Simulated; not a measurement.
# The (211) face of fcc Al (24-atom slab): surface electronic structure, part 3 of 3

Aim: the bands that angle-resolved photoemission would see on the (211) face of fcc Al (24-atom slab), and the vacuum level.

DFT, PBEsol, plane-wave PAW, default files, scalar-relativistic.

So far, work function, upper face (eV): step 2 (relaxation) 4.23.

## Step 3: Layer-resolved bands, DOS and potential (continued)

Sums over each group's atoms; a table of it gives point samples, which can step over narrow peaks. Table of DOS of the group by E, zero at the Fermi level; 7 of 10 lines; values in states/eV:

```csv
E (eV),other layers: Al 3p,other layers: Al 3s,middle: Al 3p,middle: Al 3s,layer 3: Al 3p,layer 1: Al 3p,layer 2: Al 3p
-11.5,9.9e-6,8.9e-5,1.2e-6,3.7e-5,7.4e-7,0,6.4e-7
-11.0,0.0646,0.289,0.0197,0.107,0.00325,0.00201,0.00275
-10.5,0.493,0.855,0.155,0.172,0.0202,0.0121,0.0167
-10.0,1.00,0.928,0.228,0.238,0.0391,0.0246,0.0327
-9.5,1.40,1.04,0.361,0.221,0.0553,0.0374,0.0474
-9.0,1.84,1.10,0.435,0.251,0.0730,0.0491,0.0648
-8.5,2.07,1.10,0.505,0.279,0.0859,0.0595,0.0808
-8.0,2.31,1.18,0.547,0.256,0.102,0.0648,0.0954
-7.5,2.43,1.17,0.593,0.289,0.107,0.0715,0.102
-7.0,2.87,1.36,0.655,0.317,0.137,0.0941,0.143
-6.5,2.91,1.36,0.706,0.333,0.146,0.0953,0.143
-6.0,2.88,1.39,0.695,0.293,0.151,0.0974,0.147
-5.5,3.22,1.52,0.824,0.345,0.165,0.126,0.176
-5.0,3.32,1.59,0.754,0.346,0.202,0.121,0.171
-4.5,3.60,1.76,0.876,0.411,0.205,0.175,0.223
-4.0,3.97,1.78,0.976,0.374,0.245,0.182,0.237
-3.5,4.30,1.84,1.03,0.400,0.255,0.237,0.273
-3.0,4.13,1.52,1.01,0.359,0.281,0.207,0.261
-2.5,4.75,1.74,1.06,0.420,0.342,0.278,0.289
-2.0,4.66,1.73,1.08,0.449,0.346,0.354,0.306
-1.5,4.57,1.74,1.02,0.405,0.274,0.398,0.303
-1.0,4.38,1.80,0.945,0.395,0.267,0.355,0.272
-0.5,4.76,2.11,1.12,0.477,0.307,0.430,0.314
0.0,4.55,2.14,1.03,0.489,0.305,0.405,0.332
0.5,4.73,1.97,1.04,0.486,0.308,0.386,0.288
1.0,5.05,2.35,1.11,0.546,0.325,0.495,0.380
1.5,4.73,2.05,1.01,0.500,0.334,0.419,0.342
```

This run's widths, added to any smearing of the DOS itself: Gaussian 0.1 eV, Lorentzian 0.1 eV plus 0.08 an eV of depth. Intensity against binding energy, zero at the Fermi level; values in % of the maximum within 13 eV:

```csv
binding energy (eV),21.2 eV,60 eV,1486.7 eV,8047.8 eV
-1.0,2.88,2.73,2.89,2.90
-0.5,5.21,5.03,5.23,5.25
0.0,54.0,53.2,54.7,55.3
0.5,99.8,99.4,99.9,99.9
1.0,90.5,90.3,90.0,89.3
1.5,91.2,93.8,89.2,87.3
2.0,86.5,89.1,85.8,84.2
2.5,84.9,84.7,84.5,83.2
3.0,81.3,78.1,80.7,79.6
3.5,86.1,79.4,85.7,85.5
4.0,81.5,72.4,81.9,82.3
4.5,80.3,69.4,80.8,81.8
5.0,75.4,63.6,76.1,77.3
5.5,71.8,60.0,72.5,73.5
6.0,67.6,55.7,68.4,69.6
6.5,63.2,51.3,64.3,65.6
7.0,59.4,47.7,60.6,62.0
7.5,54.0,42.4,55.6,57.3
8.0,50.0,38.4,51.8,53.7
8.5,44.9,33.4,47.2,49.5
9.0,40.1,28.5,42.9,45.5
9.5,34.7,23.3,37.9,41.0
10.0,28.7,17.9,32.1,35.6
10.5,21.5,12.4,24.7,28.0
11.0,12.8,7.12,14.9,17.0
11.5,-,3.87,7.45,8.39
12.0,-,2.47,4.36,4.83
12.5,-,1.78,2.97,3.26
```

Maxima picked by a test of local sharpness, so broad peaks and shoulders can be missing; peaks within 0.45 eV of a curve's cut are left out. Valence peaks, by row:

```csv
photon energy (eV),binding energy (eV),height (% of the maximum within 13 eV),main shell,its share (%)
21.2,4.6,80.66,Al 3s,82.52
21.2,3.5,86.18,Al 3s,80.21
21.2,2.5,85.01,Al 3s,76.98
21.2,1.4,92.16,Al 3s,77.84
21.2,0.5,100,Al 3s,78.46
60,4.55,69.62,Al 3p,50.98
60,3.45,79.6,Al 3p,55.47
60,1.45,94.5,Al 3p,60.48
60,0.45,100,Al 3p,61.14
1487,4.55,81.13,Al 3s,87.34
1487,3.5,85.84,Al 3s,85.76
1487,2.5,84.62,Al 3s,83.66
1487,1.95,86.13,Al 3s,83.61
1487,1.4,90.2,Al 3s,84.35
1487,0.5,100,Al 3s,85.16
8048,4.55,82.13,Al 3s,98.01
8048,3.5,85.57,Al 3s,97.74
8048,2.5,83.27,Al 3s,97.39
8048,1.95,84.6,Al 3s,97.4
8048,0.5,100,Al 3s,97.7
```

From the Fermi level. The planar mean, electrostatic potential by z:

```csv
z (Å),"planar mean, electrostatic potential (eV)"
0,4.23
1,4.23
2,4.23
3,4.23
4,4.23
5,4.22
6,4.13
7,3.02
8,-1.90
9,-5.29
10,-4.42
11,-4.79
12,-4.70
13,-4.43
14,-4.72
15,-4.72
16,-4.63
17,-4.45
18,-4.44
19,-4.62
20,-4.73
21,-4.73
22,-4.44
23,-4.69
24,-4.80
25,-4.42
26,-5.29
27,-1.96
28,2.98
29,4.12
30,4.22
31,4.23
32,4.23
33,4.23
34,4.23
```

Shapes are the site's partial DOS without matrix elements, which overweights lines from ligand s bands. Table of intensity by emission energy less the core level's binding energy, zero at the Fermi level; read off at these points; values in % of the unpolarised maximum:

```csv
emission energy less the core level's binding energy (eV),Al K-beta,"Al K-beta, E along x","Al K-beta, E along y","Al K-beta, E along z","Al L2,3"
-12.50,2.95,3.00,2.98,2.86,2.85
-12.00,3.90,3.96,3.94,3.79,4.33
-11.50,5.59,5.67,5.65,5.46,7.87
-11.00,8.84,8.94,8.92,8.64,16.9
-10.50,14.2,14.4,14.3,13.8,28.3
-10.00,20.8,21.1,21.0,20.1,35.8
-9.50,27.6,28.0,27.9,26.8,40.8
-9.00,34.1,34.7,34.5,33.1,44.9
-8.50,40.2,41.1,40.7,38.8,48.4
-8.00,45.8,46.8,46.5,44.3,52.3
-7.50,51.0,52.4,51.8,48.7,55.6
-7.00,55.8,57.2,56.8,53.4,60.0
-6.50,60.3,62.5,61.4,56.9,63.5
-6.00,64.5,66.6,66.1,60.8,67.4
-5.50,68.7,71.8,70.4,63.8,71.1
-5.00,72.9,76.7,75.4,66.5,74.9
-4.50,77.3,81.1,80.4,70.5,79.2
-4.00,83.1,87.5,85.1,76.6,79.7
-3.50,89.3,91.6,90.1,86.2,82.6
-3.00,93.6,95.7,94.5,90.6,76.6
-2.50,98.9,102,98.4,96.5,80.3
-2.17,100.0,100,99.2,100,79.9
-2.00,99.8,98.4,99.0,102,81.2
-1.50,98.8,93.3,97.1,106,84.1
-1.00,97.5,92.8,95.2,104,87.7
-0.50,95.0,87.8,91.0,104,99.8
0.00,56.6,49.4,51.6,59.4,54.5
0.50,16.0,14.4,14.8,16.5,2.36
1.00,7.88,7.38,7.55,8.14,1.55
```

Sums over each group's atoms; left-over states aren't shared out by site. Site centres, by row:

```csv
group,element,shell,occupied states,centre of occupied part (eV),centre up to the window's top (eV)
layer 1,Al,3s,1.112,-4.191,-3.366
layer 1,Al,3p,1.84,-3.128,-1.816
layer 2,Al,3s,0.9836,-4.653,-3.443
layer 2,Al,3p,1.948,-3.705,-2.497
layer 3,Al,3s,0.9897,-4.57,-3.489
layer 3,Al,3p,1.976,-3.775,-2.604
middle,Al,3s,3.712,-4.76,-3.535
middle,Al,3p,8.105,-4.265,-3.192
other layers,Al,3s,16.02,-4.731,-3.543
other layers,Al,3p,34.21,-4.184,-3.058
```

Window up to 1.9 eV. Shell moments, by row:

```csv
element,shell,occupied states an atom,centre of occupied part (eV),rms width of occupied part (eV),centre up to the window's top (eV),rms width up to the window's top (eV)
Al,3s,0.9509,-4.699,3.008,-3.527,3.543
Al,3p,2.003,-4.121,2.741,-2.983,3.233
```

The spectra weight each projected shell by its atomic cross section (Dirac–Hartree–Slater) and angular factor, for linear light with the analyser at 0° from the polarisation. Broadening, on top of any smearing of the DOS itself: a Gaussian of 0.1 eV and a Lorentzian of 0.1 eV plus 0.08 times the binding energy (full widths), Fermi edge at 300 K. Each atom is damped by exp[−depth/(λ cos θ)], θ = 60° from the normal, λ from the universal curve. Curves are cut 10 eV under the photon energy, above any shell that the free atom's threshold puts out of reach, or at the lower edge of the window: 11.2 eV at 21.2 eV, 12.9 eV at 60 eV, 12.9 eV at 1486.7 eV and 12.9 eV at 8047.8 eV. Dipole terms alone, which is rough above 3 keV; no background, satellites or final-state effects.

Share of each shell in the spectrum's area (%), by photon energy:

```csv
shell,21.2 eV,60 eV,1486.7 eV,8047.8 eV
Al 3s,81.3,45.7,86.8,97.9
Al 3p,18.7,54.3,13.2,2.1
```

Cross sections used, in Mb an electron:

```csv
shell,21.2 eV,60 eV,1486.7 eV,8047.8 eV
Al 3s,0.15,0.11,3.5e-4,4.3e-6
Al 3p,0.070,0.084,4.0e-5,1.0e-7
```

Regions along c: top from 24.0 to 30.8 Å, middle from 14.7 to 20.3 Å.

States with weight above 0.08 nearest the zero at (½,0) of the zone, within the window kept, -7.9 to 2.2 eV (levels that the program groups as degenerate share a row):

```csv
E (eV),"weight, total","weight, top","weight, middle"
-1.50,2.00,0.39,0.51
-1.22,2.00,0.33,0.56
-0.83,2.00,0.32,0.78
-0.69,2.00,0.36,0.52
-0.07,2.00,0.44,0.57
0.27,2.00,0.31,0.54
0.39,2.00,0.38,0.48
0.97,2.00,0.47,0.42
1.28,2.00,0.39,0.47
1.70,2.00,0.53,0.36
```

States with weight above 0.08 nearest the zero at (0,½) of the zone, within the window kept, -7.9 to 2.2 eV (levels that the program groups as degenerate share a row):

```csv
E (eV),"weight, total","weight, top","weight, middle"
-1.74,1.00,0.21,0.27
-1.40,1.00,0.26,0.21
-1.12,1.00,0.23,0.23
-0.84,1.00,0.21,0.25
-0.48,1.00,0.17,0.26
-0.35,1.00,0.25,0.18
0.56,1.00,0.15,0.33
0.68,1.00,0.18,0.26
0.71,1.00,0.22,0.24
1.08,1.00,0.18,0.32
```

States with weight above 0.08 nearest the zero at (½,½) of the zone, within the window kept, -7.9 to 2.2 eV (levels that the program groups as degenerate share a row):

```csv
E (eV),"weight, total","weight, top","weight, middle"
-0.79,2.00,0.34,0.53
-0.42,2.00,0.25,0.73
-0.15,2.00,0.25,0.39
0.26,2.00,0.34,0.39
0.30,2.00,0.31,0.64
0.41,2.00,0.21,0.93
0.61,2.00,0.28,0.84
0.76,2.00,0.43,0.27
0.81,2.00,0.41,0.46
1.04,2.00,0.44,0.47
```

The largest force component on a free atom is 0.036 eV/Å, a little over the usual target of 0.03 eV/Å. At the Fermi level the DOS is 10.15 states/eV a cell, and on the broadened curves Al 3p holds 65 % of the total there.

## Step 4: What came out

| Item | Value |
| --- | --- |
| work function | 4.23 eV |

In words: The Fermi level of the (211) face of fcc Al (24-atom slab) lies 4.23 eV below the vacuum. Only the strongest levels a point were stored, too few to count surface states. At 21.2 eV the valence spectrum has its highest listed peaks within 10.8 eV at 0.5 eV (Al 3s), 1.4 eV (Al 3s), 2.5 eV (Al 3s), 3.5 eV (Al 3s) and 4.6 eV (Al 3s). At 1486.7 eV the valence spectrum has its highest listed peaks within 12.5 eV at 0.5 eV (Al 3s), 1.4 eV (Al 3s), 1.9 eV (Al 3s), 2.5 eV (Al 3s) and 3.5 eV (Al 3s). The shell named is the one with most of the intensity, cross sections included, not always the one with most states there. In the main run, from 1486.7 eV towards hard X-rays the Al 3s share grows by 11 points, as its cross section falls more slowly with photon energy than those of the shells it gains on.

Run times and hardware (PBEsol, Al, 24 atoms, cutoff 420 eV), all on 4 threads of Arm Neoverse V2, shared host:

| run | k-mesh | wall time |
| --- | --- | --- |
| relaxation of atoms | 14×14×1 | 2.3 min |
| SCF, states at listed k-points, fields at the nuclei and DOS | 16×16×1 | 1.9 min |

[Logs are printed without paths, hosts, clocks, repeated set-up lines and the standing remarks that a program may print on its own settings, such as how far it seeks lower states.]

[Hosts, paths, dates, database ids (printed as entryN), source tags and the programs' standing remarks are cut or masked in the printed files.]

[Maps of the electrostatic potential energy from the program leave out the sawtooth potential of an applied field or a dipole correction, so their vacuum need not be flat; work functions include it.]
